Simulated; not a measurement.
## YbS (Fm-3m): heat capacity C_V against temperature, fitted and tested on a withheld row

The database entry behind the starting cell differs from later determinations by our own check (about 0.3 % short), so it need not match the best structure at ambient conditions.

System: YbS (Fm-3m), 1 Yb and 1 S in the cell. Cell as run: a = 3.959, b = 3.959, c = 3.959 Å, angles 60.0, 60.0, 60.0°, 2 atoms. From the study “Lattice dynamics of YbS (Fm-3m)”.

Method: DFT PBEsol+U, scalar-relativistic, plane waves, PAW. Settings shared by all rows: cutoff 420 eV, 8×8×8 k-mesh, 4×4×4 q-mesh, fixed occupations, U eff Yb: 6.0 eV, Hubbard terms Yb f U_eff 6 eV. The program's warnings: metallic iterate. Without the field, the optical modes at Γ form one degenerate level at 195 cm⁻¹. With the macroscopic field of the longitudinal modes the top of the zone-centre spectrum lies at 267 cm⁻¹, against 195 cm⁻¹ without it. The phonon runs are without spin polarisation, although Yb often carries a moment. Spin-orbit coupling is left out, which can matter for the heavy elements here. These are harmonic frequencies at zero temperature: anharmonic shifts, linewidths and thermal expansion are left out.

Harmonic thermodynamic functions per atom, from the density of states. Interpolated from a 4×4×4 q mesh.

Results; the value marked ? is withheld:

| temperature (K) | heat capacity C_V (J/mol-atom/K) |
| --- | --- |
| 0 | 0.00 |
| 50 | 8.45 |
| 100 | 16.25 |
| 200 | 21.98 |
| 300 | 23.53 |
| 400 | ? |
| 500 | 24.42 |
| 600 | 24.57 |
| 700 | 24.67 |
| 800 | 24.73 |
| 900 | 24.78 |
| 1000 | 24.81 |

Q: What heat capacity C_V should the row at temperature = 400 K hold? Fit a suitable law to the other rows.

**Law.** At high temperature the harmonic heat capacity approaches 3R as C_V = 3R (1 − Θ²/20T² + b/T⁴), a parabola in 1/T², with Θ the second-moment Debye temperature. Only rows above 0.85 × 3R are used. In symbols, C_V = c0 + c1 w + c2 w², w = 10⁴/T², with heat capacity C_V in J/mol-atom/K.

**Fit.** Least squares on 8 rows gives c0 = 24.9413, c1 = -13.382 and c2 = 6.1472.

| temperature (K) | w | computed | fit | computed − fit |
| --- | --- | --- | --- | --- |
| 200 | 0.25 | 21.98 | 21.980 | 0.000 |
| 300 | 0.11111 | 23.53 | 23.530 | 0.000 |
| 500 | 0.04 | 24.42 | 24.416 | 0.004 |
| 600 | 0.027778 | 24.57 | 24.574 | -0.004 |
| 700 | 0.020408 | 24.67 | 24.671 | -0.001 |
| 800 | 0.015625 | 24.73 | 24.734 | -0.004 |
| 900 | 0.012346 | 24.78 | 24.777 | 0.003 |
| 1000 | 0.01 | 24.81 | 24.808 | 0.002 |

The intercept, 24.94, stands against 3R = 24.94 J/(mol K). From the linear term, Θ = √(−20 × 10⁴ c1 / c0) = 328 K.

**Prediction.** At temperature = 400 K, w = 0.0625, so the law predicts 24.129 J/mol-atom/K. The computed value is 24.13 J/mol-atom/K, within one unit of its last digit of the prediction. The row lies between fitted rows, so this is an interpolation. The miss is of the size of the rounding of the printed values.

Run time: 1.9 min on 4 threads of Arm Neoverse V2, shared host (DFPT phonons, PBEsol+U, YbS, 2 atoms, k-mesh 8×8×8, cutoff 420 eV, q-mesh 4×4×4).

[Hosts, paths, dates, database ids (printed as entryN), source tags and the programs' standing remarks are cut or masked in the printed files.]
